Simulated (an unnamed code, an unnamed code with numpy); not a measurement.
## LaN: pressure against V/V0, fitted and tested on a withheld row

System: LaN, 2 La and 2 N in the cell, space group P6_3mc. Cell as run: a = 4.101, b = 4.101, c = 5.720 Å, angles 90.0, 90.0, 120.0°, 4 atoms. From the study “LaN: band edges against volume”.

Method: DFT LDA, scalar-relativistic, plane waves, PAW (unnamed code). Settings shared by all rows: cutoff 420 eV, 9×9×6 k-mesh. A parabola through the 4 points from -4.8 to 6.7 GPa with the conduction minimum at Γ gives a gap of 0.93 eV and a slope of -8 meV/GPa at zero pressure. Semilocal functionals usually give gaps that are too small, and light masses that are too light along with them. Spin–orbit coupling is left out, which can shift and split bands of the heavier elements.

The table, with one value held back:

| V/V0 | pressure (GPa) |
| --- | --- |
| 0.85 | 22.70 |
| 0.9 | 12.81 |
| 0.94 | 6.68 |
| 0.97 | ? |
| 1.03 | -2.51 |
| 1.06 | -4.76 |

**Question.** Choose a law, fit it, and give the withheld pressure (V/V0 = 0.97).

**Law.** The bulk modulus is B = −dP/d ln V, and it changes with volume, so the pressure is fitted as a parabola in u = ln(V/0.97). In symbols, P = c0 + c1 u + c2 u², with pressure in GPa.

**Fit.** Least squares on 5 rows gives c0 = 2.933, c1 = -111.049 and c2 = 290.095.

| V/V0 | u | computed | fit | computed − fit |
| --- | --- | --- | --- | --- |
| 0.85 | -0.13206 | 22.70 | 22.657 | 0.043 |
| 0.9 | -0.074901 | 12.81 | 12.878 | -0.068 |
| 0.94 | -0.031416 | 6.68 | 6.708 | -0.028 |
| 1.03 | 0.060018 | -2.51 | -2.687 | 0.177 |
| 1.06 | 0.088728 | -4.76 | -4.636 | -0.124 |

At V = 0.97, where u = 0, the slope gives B = −dP/d ln V = 111 GPa. The fit crosses zero pressure at u = 0.0285, V = 0.9981.

**Prediction.** At V/V0 = 0.97, u = 0, so the law predicts 2.933 GPa. The computed value is 2.99 GPa, 0.057 above the prediction. The row lies between fitted rows, so this is an interpolation. The miss is smaller than the rms residual of the fit, 0.104.

Measured cost of this study's runs, whether or not they are used above (unnamed code, LDA, LaN, 4 atoms, cutoff 420 eV), all on 4 threads of Arm Neoverse V2, shared host:

| run | k-mesh | dense mesh | runs | wall time |
| --- | --- | --- | --- | --- |
| SCF | 6×6×4 | – | 1 | 0.92 s |
| cell relaxation | 9×9×6 | – | 8 | 4 to 19 s each |
| SCF, dense-mesh levels and bands, from a saved state | 9×9×6 | 12×12×8 | 6 | 5.1 to 6 s each |
| SCF and states at listed k-points, from a saved state | 9×9×6 | – | 17 | 2.1 to 9.9 s each |

[Hosts, paths, dates, database ids (printed as entryN), source tags and the programs' standing remarks are cut or masked in the printed files.]
